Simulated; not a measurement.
# The substitutional impurity Ge_Sr in SrO (Fm-3m) at charge +1

One charge state (+1) of a substitutional impurity in SrO (Fm-3m), run in a cell of 54 host atoms with 1 Sr taken out and 1 Ge put in.

Calculated with an electronic-structure code; plane-wave PAW DFT, r2SCAN; relaxation and single points of a defect supercell at fixed charge in a uniform background.

**1. The starting structure**

The cell holds 54 atoms: 26 Sr, 27 O and 1 Ge. Cell: a = 10.947 Å, b = 10.947 Å, c = 10.947 Å, α = 60.0°, β = 60.0°, γ = 60.0°. It derives from SrO (space group Fm-3m). Nearest the centre at fractional (0.500, 0.500, 0.500): Ge27 at 0.00 Å, O30 at 2.58 Å, O34 at 2.58 Å, O46 at 2.58 Å, O36 at 2.58 Å, O52 at 2.58 Å, O48 at 2.58 Å, Sr45 at 3.65 Å. The cell carries charge +1.

Screening for the image-charge correction: ε∞ = 3.86, ε0 = 21.43, computed on the host (DFPT, PBEsol, on the r2SCAN cell), and a cell off the functional's own equilibrium shifts the ionic part.

The cell's shortest repeat is 10.9 Å.

The run is spin-polarised, with the moment locked to 1 μB.

**2. Relaxing the atoms, r2SCAN**

Random displacements of about 0.05 Å break the site symmetry at the start, so that the relaxation can reach a distorted minimum if there is one. Forces are taken at one point at (¼, ¼, ¼). The cell holds 1 electron fewer than the neutral one, with a uniform background that keeps it neutral on the whole. The electron count is odd, so at least one spin is unpaired; this run locks the moment at 1 μB.

File qp1_M1.relax/input.yaml:

```yaml
crystal:
  lattice:
    - [0.0, 7.74040792, 7.74040792]
    - [7.74040792, 0.0, 7.74040792]
    - [7.74040792, 7.74040792, 0.0]
  atoms:
    - { symbol: Sr, position: [0.16666667, 0.16666667, 0.16666667] }
    - { symbol: O, position: [0.0, 0.0, 0.0] }
    - { symbol: Sr, position: [0.16666667, 0.16666667, 0.5] }
    - { symbol: O, position: [0.0, 0.0, 0.33333333] }
    - { symbol: Sr, position: [0.16666667, 0.16666667, 0.83333333] }
    - { symbol: O, position: [0.0, 0.0, 0.66666667] }
    - { symbol: Sr, position: [0.16666667, 0.5, 0.16666667] }
    - { symbol: O, position: [0.0, 0.33333333, 0.0] }
    - { symbol: Sr, position: [0.16666667, 0.5, 0.5] }
    - { symbol: O, position: [0.0, 0.33333333, 0.33333333] }
    - { symbol: Sr, position: [0.16666667, 0.5, 0.83333333] }
    - { symbol: O, position: [0.0, 0.33333333, 0.66666667] }
    - { symbol: Sr, position: [0.16666667, 0.83333333, 0.16666667] }
    - { symbol: O, position: [0.0, 0.66666667, 0.0] }
    - { symbol: Sr, position: [0.16666667, 0.83333333, 0.5] }
    - { symbol: O, position: [0.0, 0.66666667, 0.33333333] }
    - { symbol: Sr, position: [0.16666667, 0.83333333, 0.83333333] }
    - { symbol: O, position: [0.0, 0.66666667, 0.66666667] }
    - { symbol: Sr, position: [0.5, 0.16666667, 0.16666667] }
    - { symbol: O, position: [0.33333333, 0.0, 0.0] }
    - { symbol: Sr, position: [0.5, 0.16666667, 0.5] }
    - { symbol: O, position: [0.33333333, 0.0, 0.33333333] }
    - { symbol: Sr, position: [0.5, 0.16666667, 0.83333333] }
    - { symbol: O, position: [0.33333333, 0.0, 0.66666667] }
    - { symbol: Sr, position: [0.5, 0.5, 0.16666667] }
    - { symbol: O, position: [0.33333333, 0.33333333, 0.0] }
    - { symbol: Ge, position: [0.5, 0.5, 0.5] }
    - { symbol: O, position: [0.33333333, 0.33333333, 0.33333333] }
    - { symbol: Sr, position: [0.5, 0.5, 0.83333333] }
    - { symbol: O, position: [0.33333333, 0.33333333, 0.66666667] }
    - { symbol: Sr, position: [0.5, 0.83333333, 0.16666667] }
    - { symbol: O, position: [0.33333333, 0.66666667, 0.0] }
    - { symbol: Sr, position: [0.5, 0.83333333, 0.5] }
    - { symbol: O, position: [0.33333333, 0.66666667, 0.33333333] }
    - { symbol: Sr, position: [0.5, 0.83333333, 0.83333333] }
    - { symbol: O, position: [0.33333333, 0.66666667, 0.66666667] }
    - { symbol: Sr, position: [0.83333333, 0.16666667, 0.16666667] }
    - { symbol: O, position: [0.66666667, 0.0, 0.0] }
    - { symbol: Sr, position: [0.83333333, 0.16666667, 0.5] }
    - { symbol: O, position: [0.66666667, 0.0, 0.33333333] }
    - { symbol: Sr, position: [0.83333333, 0.16666667, 0.83333333] }
    - { symbol: O, position: [0.66666667, 0.0, 0.66666667] }
    - { symbol: Sr, position: [0.83333333, 0.5, 0.16666667] }
    - { symbol: O, position: [0.66666667, 0.33333333, 0.0] }
    - { symbol: Sr, position: [0.83333333, 0.5, 0.5] }
    - { symbol: O, position: [0.66666667, 0.33333333, 0.33333333] }
    - { symbol: Sr, position: [0.83333333, 0.5, 0.83333333] }
    - { symbol: O, position: [0.66666667, 0.33333333, 0.66666667] }
    - { symbol: Sr, position: [0.83333333, 0.83333333, 0.16666667] }
    - { symbol: O, position: [0.66666667, 0.66666667, 0.0] }
    - { symbol: Sr, position: [0.83333333, 0.83333333, 0.5] }
    - { symbol: O, position: [0.66666667, 0.66666667, 0.33333333] }
    - { symbol: Sr, position: [0.83333333, 0.83333333, 0.83333333] }
    - { symbol: O, position: [0.66666667, 0.66666667, 0.66666667] }
  host:
    repeats: [3, 3, 3]
    atoms:
      - { symbol: Sr, position: [0.5, 0.5, 0.5] }
      - { symbol: O, position: [0.0, 0.0, 0.0] }
total_charge: 1
basis:
  ecutwfc: 500
  xc_grid: 2
hamiltonian:
  xc: r2scan
  pseudopotentials: { kind: paw, paw: { folder: soft_1 } }
kpoints:
  mp_grid: { grid: [1, 1, 1], shift: [0.25, 0.25, 0.25] }
magnetization:
  spin_polarized: true
  initial_magnetization: 1
  spin_locking: { lock_magnetization: hard }
scf:
  occupations: { method: fixed }
  max_iter: 80
output:
  forces: true
  charged_corrections:
    epsilon: 3.86
    static_epsilon: 21.43
    defect_position: [0.5, 0.5, 0.5]
relax:
  f_tol: 0.02
  max_steps: 80
  random_displacement: { amplitude: 0.05, seed: 7075 }
checkpoint:
  write: "../qp1_M1.relax.run"
  compress: false
  write_wavefunctions: true
  write_every: 100000
```

Launch:

```console
$ dft run input.yaml --threads 8 --pin off --max-ram 15073MiB --backend cpu --events-out ev --progress --plain --runs-dir out
```

Numbers of over 12 decimals in the logs are rounded to 6 here.

The program printed:

```text
[... repeated set-up lines and file paths are left out, and long positions are rounded to six places ...]
Warning: This run holds its total moment fixed (magnetization.spin_locking.lock_magnetization: hard) and mixes its density by anderson or broyden (scf.mixing.algorithm, typed or taken by auto). [...]
Engine: dft, aarch64-unknown-linux-gnu
Pseudopotentials: kind: paw
Pseudopotential: Sr, paw, valence charge 10, recommended cutoff 500 eV (meta_gga), soft_1/Sr.paw
Pseudopotential: O, paw, valence charge 6, recommended cutoff 500 eV (meta_gga), soft_1/O.paw
Pseudopotential: Ge, paw, valence charge 14, recommended cutoff 500 eV (meta_gga), soft_1/Ge.paw
Functional definition: r2SCAN
  parameter k0 = 0.174
  parameter k1 = 0.065
  parameter a1 = 4.9479
  exchange = r2scan_x(k0 = k0, k1 = k1, a1 = a1)
  correlation = r2scan_c
Crystal: 54 atoms, lattice volume = 927.516 Å³
Basis set: ecut = 500 eV, 23505 PW (Γ), exchange–correlation on 160×160×160 points (8 copies of the dense FFT grid, shifted against one another)
Bands: 272, of which v1, the nominal top of the filled ones, is band 218 counted from 1 (217 counted from 0)
Symmetry: 1 space group operations
k-points: 1
Non-local potential: Sr, projectors of the file, l = 0: 3, l = 1: 2, l = 2: 2
Non-local potential: O, projectors of the file, l = 0: 2, l = 1: 2, l = 2: 1
Non-local potential: Ge, projectors of the file, l = 0: 2, l = 1: 2, l = 2: 3, l = 3: 1
PAW form: soft (Blöchl's): semilocal exchange-correlation on the pseudo side does not see the compensation charge
PAW frozen core: Sr, regenerated for the run's functional (the file was generated under x = pbe(κ = 0.804, μ = 0.219515), c = pbe(β = 0.066725))
PAW frozen core: O, regenerated for the run's functional (the file was generated under x = pbe(κ = 0.804, μ = 0.219515), c = pbe(β = 0.066725))
PAW frozen core: Ge, regenerated for the run's functional (the file was generated under x = pbe(κ = 0.804, μ = 0.219515), c = pbe(β = 0.066725))
PAW one-centre angular grid: Sr, 302 points (default); XC on 160 Gauss nodes
PAW one-centre angular grid: O, 302 points (default); XC on 160 Gauss nodes
PAW one-centre angular grid: Ge, 590 points (default); XC on 160 Gauss nodes
Initial density: superposition of atomic densities (chi_scale 0.1, normalization cell, long waves kept (reshape's long-wave potential 0.30 eV rms))
Starting moments: Σ|m| = 1 μB on 54 of 54 sites
Initial wavefunctions: pseudopotential atomic-orbital guess
Functional: x = r2scan, c = r2scan; τ floored in thin density (d = 2e-4 eV/Å³)
SCF iter   1: F=—  HF=-112189.149485 eV  |F-HF|=—  |Δ(HF+E_count)|=         —  Δρ=3.80e-2 (↑3.59e-2 ↓3.80e-2)  dr2=6.52e1  dr2_τ=5.26e-1  dr2_m=8.54e-2  M=1.000 μB ∫|m|=1.110 μB  β_m=1.20  ethr=3.10e-3  ⟨swp⟩=12.0  Hψ=3136  notcnv=0  defer=108
preconditioner: auto → Resta (q_TF=auto, 2.405 Å⁻¹)  ε∞=3.2  [insulator: Δε(μ)=0.828 eV  Ē_g=16.211 eV  n_scr=228 (ndim 8)  ℏωp=23.9 eV  f_vac=0.000  ε∞_Penn≈3.2]
spin=Collinear: Resta preconditioning applied to the charge; magnetization (m = ρ↑ − ρ↓) channel mixes plain (no charge-response kernel on spin).
SCF iter   2: F=—  HF=-112182.387527 eV  |F-HF|=—  |Δ(HF+E_count)|=    6.76e0  Δρ=1.71e-2 (↑1.71e-2 ↓1.71e-2)  dr2=1.86e1  dr2_τ=1.74e-1  dr2_m=7.40e-3  M=1.000 μB ∫|m|=1.237 μB  β_m=1.20  ethr=3.10e-3  ⟨swp⟩=5.0  Hψ=1151  notcnv=0  defer=103  κ⁻¹=1.0e0(r=1)
SCF iter   3: F=—  HF=-112180.573347 eV  |F-HF|=—  |Δ(HF+E_count)|=    1.81e0  Δρ=1.04e-2 (↑1.04e-2 ↓1.04e-2)  dr2=6.61e0  dr2_τ=4.40e-2  dr2_m=4.54e-3  M=1.000 μB ∫|m|=1.284 μB  β_m=1.20  ethr=3.10e-3  ⟨swp⟩=3.0  Hψ=779  notcnv=0  defer=102  κ⁻¹=8.2e-2(r=2)
SCF iter   4: F=—  HF=-112180.876894 eV  |F-HF|=—  |Δ(HF+E_count)|=   3.04e-1  Δρ=4.37e-3 (↑4.37e-3 ↓4.34e-3)  dr2=7.71e-1  dr2_τ=7.19e-3  dr2_m=2.47e-3  M=1.000 μB ∫|m|=1.311 μB  β_m=1.20  ethr=1.52e-3  ⟨swp⟩=6.0  Hψ=929  notcnv=0  defer=104  κ⁻¹=1.1e-2(r=3)
SCF iter   5: F=—  HF=-112180.949516 eV  |F-HF|=—  |Δ(HF+E_count)|=   7.26e-2  Δρ=2.85e-3 (↑2.85e-3 ↓2.76e-3)  dr2=2.95e-1  dr2_τ=3.11e-3  dr2_m=3.37e-4  M=1.000 μB ∫|m|=1.278 μB  β_m=1.20  ethr=1.77e-4  ⟨swp⟩=3.0  Hψ=780  notcnv=0  defer=105  κ⁻¹=2.9e-3(r=4)
SCF iter   6: F=—  HF=-112180.985242 eV  |F-HF|=—  |Δ(HF+E_count)|=   3.57e-2  Δρ=1.07e-3 (↑1.07e-3 ↓1.07e-3)  dr2=3.29e-2  dr2_τ=7.37e-4  dr2_m=3.23e-4  M=1.000 μB ∫|m|=1.285 μB  β_m=1.20  ethr=6.79e-5  ⟨swp⟩=4.5  Hψ=691  notcnv=0  defer=105  κ⁻¹=7.4e-4(r=5)
SCF iter   7: F=—  HF=-112180.994173 eV  |F-HF|=—  |Δ(HF+E_count)|=   8.93e-3  Δρ=4.91e-4 (↑4.91e-4 ↓4.85e-4)  dr2=5.79e-3  dr2_τ=1.10e-4  dr2_m=3.99e-5  M=1.000 μB ∫|m|=1.290 μB  β_m=1.20  ethr=7.55e-6  ⟨swp⟩=4.5  Hψ=1035  notcnv=0  defer=105  κ⁻¹=1.3e-4(r=6)
SCF iter   8: F=—  HF=-112180.997329 eV  |F-HF|=—  |Δ(HF+E_count)|=   3.16e-3  Δρ=2.81e-4 (↑2.78e-4 ↓2.81e-4)  dr2=1.81e-3  dr2_τ=3.56e-5  dr2_m=4.37e-6  M=1.000 μB ∫|m|=1.294 μB  β_m=1.20  ethr=1.33e-6  ⟨swp⟩=2.5  Hψ=932  notcnv=0  defer=105  κ⁻¹=3.0e-5(r=7)
SCF iter   9: F=—  HF=-112180.998192 eV  |F-HF|=—  |Δ(HF+E_count)|=   8.63e-4  Δρ=8.88e-5 (↑8.16e-5 ↓8.88e-5)  dr2=1.39e-4  dr2_τ=3.99e-6  dr2_m=2.28e-6  M=1.000 μB ∫|m|=1.293 μB  β_m=1.20  ethr=4.15e-7  ⟨swp⟩=2.5  Hψ=983  notcnv=0  defer=105  κ⁻¹=4.3e-6(r=8)
SCF iter  10: F=—  HF=-112180.998266 eV  |F-HF|=—  |Δ(HF+E_count)|=   7.36e-5  Δρ=4.83e-5 (↑4.78e-5 ↓4.83e-5)  dr2=4.15e-5  dr2_τ=1.15e-6  dr2_m=2.64e-7  M=1.000 μB ∫|m|=1.292 μB  β_m=1.20  ethr=3.19e-8  ⟨swp⟩=2.5  Hψ=772  notcnv=0  defer=105  κ⁻¹=1.8e-6(r=8)
SCF iter  11: F=—  HF=-112180.998292 eV  |F-HF|=—  |Δ(HF+E_count)|=   2.58e-5  Δρ=2.17e-5 (↑2.01e-5 ↓2.17e-5)  dr2=8.40e-6  dr2_τ=2.16e-7  dr2_m=1.03e-7  M=1.000 μB ∫|m|=1.291 μB  β_m=1.20  ethr=2.30e-9  ⟨swp⟩=3.0  Hψ=1824  notcnv=0  κ⁻¹=9.0e-7(r=8)
SCF iter  12: F=-112180.998297 eV  HF=-112180.998297 eV  |F-HF|=1.01e-7  |Δ(HF+E_count)|=   5.77e-6  Δρ=7.46e-6 (↑7.46e-6 ↓7.12e-6)  dr2=1.07e-6  dr2_τ=2.21e-8  dr2_m=1.47e-8  M=1.000 μB ∫|m|=1.291 μB  ethr=1.93e-9  ⟨swp⟩=3.0  Hψ=1417  notcnv=0
SCF 1 converged in 12 iterations: F = -112180.998297 eV  dr2 = 1.07e-6
  greatest PAW one-centre occupation: 0.998 electrons in one spin orbital (limit 2), on the Ge atom at site 26 (counted from 0), in its partial waves of l = 2
relax step   1: F+E_penalty+E_count = -112180.99829744 eV  Δ(F+E_penalty+E_count) = +0.000e0 eV  max|allowed force component| = 1.073e0 eV/Å  Δτ_max = 0.0000 Å  (12 SCF iters, dr2 threshold 1.00e-5 eV, accepted)
[... the SCF cycles and remarks between the steps are left out from here to the last step ...]
[...]
SCF iter   2: F=—  HF=-112183.316456 eV  |F-HF|=—  |Δ(HF+E_count)|=   2.95e-4  Δρ=6.71e-5 (↑6.71e-5 ↓6.59e-5)  dr2=1.11e-4  dr2_τ=2.36e-6  dr2_m=7.16e-8  M=1.000 μB ∫|m|=1.208 μB  β_m=1.20  ethr=5.57e-8  ⟨swp⟩=2.0  Hψ=1016  notcnv=0  defer=104  κ⁻¹=1.0e0(r=1)
SCF iter   3: F=—  HF=-112183.316463 eV  |F-HF|=—  |Δ(HF+E_count)|=   6.86e-6  Δρ=3.97e-5 (↑3.91e-5 ↓3.97e-5)  dr2=4.10e-5  dr2_τ=8.39e-7  dr2_m=1.24e-8  M=1.000 μB ∫|m|=1.208 μB  β_m=1.20  ethr=2.56e-8  ⟨swp⟩=1.0  Hψ=450  notcnv=0  defer=104  κ⁻¹=1.5e-2(r=2)
SCF iter   4: F=—  HF=-112183.318188 eV  |F-HF|=—  |Δ(HF+E_count)|=   1.73e-3  Δρ=9.60e-6 (↑9.53e-6 ↓9.60e-6)  dr2=2.97e-6  dr2_τ=5.48e-8  dr2_m=8.86e-9  M=1.000 μB ∫|m|=1.208 μB  β_m=1.20  ethr=9.42e-9  ⟨swp⟩=2.0  Hψ=815  notcnv=0  defer=96  κ⁻¹=5.2e-4(r=3)
SCF iter   5: F=—  HF=-112183.318188 eV  |F-HF|=—  |Δ(HF+E_count)|=   2.59e-7  Δρ=6.19e-6 (↑6.19e-6 ↓6.18e-6)  dr2=1.29e-6  dr2_τ=1.62e-8  dr2_m=6.18e-10  M=1.000 μB ∫|m|=1.208 μB  β_m=1.20  ethr=6.83e-10  ⟨swp⟩=2.0  Hψ=605  notcnv=0  defer=96  κ⁻¹=3.0e-4(r=4)
SCF iter   6: F=—  HF=-112183.318188 eV  |F-HF|=—  |Δ(HF+E_count)|=   2.16e-7  Δρ=2.20e-6 (↑2.02e-6 ↓2.20e-6)  dr2=1.09e-7  dr2_τ=3.29e-9  dr2_m=1.38e-9  M=1.000 μB ∫|m|=1.208 μB  β_m=1.20  ethr=2.98e-10  ⟨swp⟩=2.0  Hψ=816  notcnv=0  defer=96  κ⁻¹=4.8e-5(r=5)
SCF iter   7: F=-112183.318188 eV  HF=-112183.318188 eV  |F-HF|=1.30e-8  |Δ(HF+E_count)|=   4.82e-8  Δρ=1.17e-6 (↑1.17e-6 ↓1.12e-6)  dr2=2.24e-8  dr2_τ=7.83e-10  dr2_m=1.56e-10  M=1.000 μB ∫|m|=1.208 μB  ethr=2.30e-11  ⟨swp⟩=4.0  Hψ=1517  notcnv=0
SCF 11 converged in 7 iterations: F = -112183.318188 eV  dr2 = 2.24e-8
relax step  11: F+E_penalty+E_count = -112183.31818827 eV  Δ(F+E_penalty+E_count) = -3.019e-4 eV  max|allowed force component| = 4.714e-3 eV/Å  Δτ_max = 0.0048 Å  (7 SCF iters, accepted)
NSCF: frozen V_eff on 1 k-points
the band table was solved once a step of the walk had ended and its energy, with any forces and stress, was formed, with the checks that follow a solve (2895 applications of the Hamiltonian). They found nothing against the state; [...]
iter 1 solved again at ethr=5.19e-12 eV; its pass at ethr=3.10e-3 eV (dr2=2.26e-8 eV) is discarded
SCF iter   1: F=—  HF=-112183.318188 eV  |F-HF|=—  |Δ(HF+E_count)|=         —  Δρ=1.17e-6 (↑1.17e-6 ↓1.12e-6)  dr2=2.25e-8  dr2_τ=7.83e-10  dr2_m=1.56e-10  M=1.000 μB ∫|m|=1.208 μB  β_m=1.20  ethr=5.19e-12  ⟨swp⟩=2.5  Hψ=1961  notcnv=0
SCF iter   2: F=-112183.318188 eV  HF=-112183.318188 eV  |F-HF|=8.47e-9  |Δ(HF+E_count)|=   6.64e-9  Δρ=8.40e-7 (↑8.33e-7 ↓8.40e-7)  dr2=1.27e-8  dr2_τ=4.13e-10  dr2_m=6.23e-12  M=1.000 μB ∫|m|=1.208 μB  ethr=5.17e-12  ⟨swp⟩=2.0  Hψ=978  notcnv=0
SCF 12 converged in 2 iterations: F = -112183.318188 eV  dr2 = 1.27e-8
NSCF: frozen V_eff on 1 k-points
the band table was solved once a step of the walk had ended and its energy, with any forces and stress, was formed, with the checks that follow a solve (1935 applications of the Hamiltonian). They found nothing against the state; [...]
SCF converged after 2 iterations
Stability not checked: this state was not tested for a lower state beside it, because the mixer in use, unlike msr1, does not test its closes by its own steps (another_mixer; see scf.mixing.algorithm and scf.lower_state_search)
Magnetization: 1.0000 μB (218.0000 up, 217.0000 down)
Absolute magnetization: 1.1821 μB (∫|ρ↑−ρ↓|, with the PAW one-centre terms)
Spin contamination: 0.0046 ħ² per cell (⟨S²⟩ above its minimum at these occupations)
Per-site moments (μB) at R_I (Å): [(9.641062482430247e-6, 1.064181), (0.00660544, 1.021217), (-1.568389896079727e-5, 1.061024), [... 51 left out ...]
Free energy (F): -112183.318188 eV
Harris-Foulkes:  -112183.318188 eV  (|F-HF|=8.47e-9)
Internal energy: -112183.318188 eV  (E = F + TS)
E sigma→0 (E₀):  -112183.318188 eV
Fermi energy:    8.419161 (↑ 8.419161, ↓ 7.387456) eV
--- Per-component energies (eV) ---
  E_band       = -2057.773409
  E_kinetic    = 10790.078083
  E_local      = -26209.358250  (includes V_loc(G=0)·N_el)
  E_nonlocal   = 7659.966546
  E_hartree    = 7623.682373
  E_xc         = -6315.857142
  E_vxc        = -7326.953617  (∫ρ·V_xc dr)
  E_paw        = -76976.322079  (= ΣΔE_a)
  E_vpaw       = -2640.214116  (= ΣTr[D̂ρ^β])
  E_aug_tail   = 0.007255  (compensation charges beyond the density's cutoff)
  E_vtau       = 421.336503  (kinetic-family band-sum trace: ∫τ·v_τ [+ j·A + Jᵃ·Aᵃ] dr)
  E_ewald      = -28749.769862
  E_core_change = -5.745112  (= ΣΔE_core)
  E_smearing   = -0.000000  (= −TS)
  E_closure    = 0.000000  (closes the sum)
  E_deformation_potential = 18.344505  (in the stress; not in F)
  Σ components = -112183.318188   (vs F -112183.318188, Δ=0.00e0)
--- Forces (eV/Å), atoms counted from 1 ---
  atom   1  Sr    -0.00012364    -0.00007842    -0.00012050
  atom   2  O      0.00099278     0.00077605     0.00042759
  [... 6 atoms left out ...]
  atom   9  Sr     0.00026889    -0.00308849    -0.00208027
  [... 1 atom left out ...]
  atom  11  Sr     0.00089574     0.00013451    -0.00041040
  [... 3 atoms left out ...]
  atom  15  Sr     0.00044081    -0.00090230     0.00007296
  [... 11 atoms left out ...]
  atom  27  Ge     0.00131135     0.00122765     0.00162713
  [... 2 atoms left out ...]
  atom  30  O     -0.00238075    -0.00272103     0.00418531
  [... 3 atoms left out ...]
  atom  34  O     -0.00281282     0.00475048    -0.00357100
  [... 1 atom left out ...]
  atom  36  O     -0.00341688    -0.00049743    -0.00041081
  [... 9 atoms left out ...]
  atom  46  O      0.00437114    -0.00200823    -0.00252925
  [... 1 atom left out ...]
  atom  48  O     -0.00008774    -0.00341441    -0.00016036
  [... 3 atoms left out ...]
  atom  52  O     -0.00004093    -0.00025800    -0.00316140
  [... 2 atoms left out ...]
  max |Σ_I F_I| component: 2.33e-3 eV/Å
--- Charged-cell corrections in eV (Makov–Payne, q = +1.000 e, ε = 21.430) ---
  F (periodic)     = -112183.318188  (uncorrected; the corrections below are reported, never added to it)
  E_corr1          = +0.099502  (monopole, q²α_M/2εL)
  F Makov-Payne    = -112183.218686  (F + E_corr1; no measured alignment; for a localised charge, not one spread in a band: unchecked)
  no potential alignment in this run, which stands beside a crystal: run the host's input off dft write-host-input, and read the two finished runs by dft place-levels (neither reads a slab, a wire or a sheet, whose cell leaves a vacuum)
--- Band table (eV) ---
  k-point 0 ↑: bands = ["-26.1458", "-26.1010", "-26.1009", "-25.9357", [... 264 left out ...] "15.4265", "15.5856", "15.5857", "15.6625"]
  k-point 0 ↓: bands = ["-26.1439", "-26.0991", "-26.0990", "-25.9357", [... 264 left out ...] "15.4478", "15.5914", "15.5914", "15.7238"]
--- Relaxed structure (11 steps of the walk, 10 accepted, 0 SCFs on fresh bases) ---
  F+E_penalty+E_count = -112183.31818827 eV   max|allowed force component| = 4.714e-3 eV/Å
  atoms:
    - { symbol: Sr, position: [0.167174, 0.167014, 0.166747] }
    - { symbol: O, position: [0.005006, 0.004852, 0.004588] }
    [... 6 atoms left out ...]
    - { symbol: Sr, position: [0.157368, 0.498909, 0.498667] }
    [... 1 atom left out ...]
    - { symbol: Sr, position: [0.167622, 0.506812, 0.830507] }
    [... 3 atoms left out ...]
    - { symbol: Sr, position: [0.167621, 0.830773, 0.506557] }
    [... 11 atoms left out ...]
    - { symbol: Ge, position: [0.479847, 0.479685, 0.479404] }
    [... 2 atoms left out ...]
    - { symbol: O, position: [0.361675, 0.361509, 0.627985] }
    [... 3 atoms left out ...]
    - { symbol: O, position: [0.361675, 0.628280, 0.361225] }
    [... 1 atom left out ...]
    - { symbol: O, position: [0.318662, 0.679968, 0.679712] }
    [... 9 atoms left out ...]
    - { symbol: O, position: [0.628414, 0.361513, 0.361222] }
    [... 1 atom left out ...]
    - { symbol: O, position: [0.680123, 0.318501, 0.679702] }
    [... 3 atoms left out ...]
    - { symbol: O, position: [0.680120, 0.679954, 0.318249] }
    [... 2 atoms left out ...]
```

Wall time 3.6 min (8 threads of Arm Neoverse V2, shared host); peak memory 4 GiB.

Step by step:

```tsv
step	energy less that of the first step (eV)	largest force component (eV/Å)
1	0.0000	1.0733
2	-0.3758	0.9240
3	-1.0996	0.6310
4	-1.4285	0.7504
5	-1.2664	3.7311
6	-1.7323	0.6429
7	-2.0225	0.5461
8	-2.2466	0.3337
9	-2.3196	0.0243
10	-2.3196	0.0253
11	-2.3199	0.0047
```

Relaxation step 5 was tried and not accepted.

The atoms that moved most (Å, from the sites as typed, ahead of the random displacement, the mean shift of all atoms taken out):

```tsv
atom	dx	dy	dz	length
Ge27	-0.316	-0.316	-0.316	0.547
O30	-0.081	-0.080	0.435	0.450
O46	0.435	-0.081	-0.080	0.449
O34	-0.080	0.435	-0.080	0.449
O36	0.205	-0.013	-0.013	0.206
O48	-0.013	0.205	-0.013	0.205
O52	-0.013	-0.013	0.204	0.205
O2	0.074	0.074	0.074	0.128
```

The largest force component ends at 0.0047 eV/Å, within the tolerance of 0.02 eV/Å. The energy fell by 2.32 eV, counted from the randomly displaced start.

Neighbours of Ge27 at the end:

```tsv
atom	distance (Å)
O30	1.859
O46	1.859
O34	1.860
O52	3.130
O48	3.130
O36	3.130
Sr25	3.333
Sr9	3.333
Sr21	3.333
```

Among the atoms that came to bonding distance: O30–Ge27 1.86 Å (from 2.58); O34–Ge27 1.86 Å (from 2.58); O46–Ge27 1.86 Å (from 2.58).

(Continued in part 2 of 2.)

[Logs are printed without paths, hosts, clocks, repeated set-up lines and the standing remarks that a program may print on its own settings, such as how far it seeks lower states.]

[Hosts, paths, dates, database ids (printed as entryN), source tags and the programs' standing remarks are cut or masked in the printed files.]

[A defect's name tells the site on which it was built; relaxed atoms can leave that site.]

[For some hosts the program warned that the k-mesh of the response run may be too coarse for force constants and the static dielectric constant; such warnings are not shown here.]
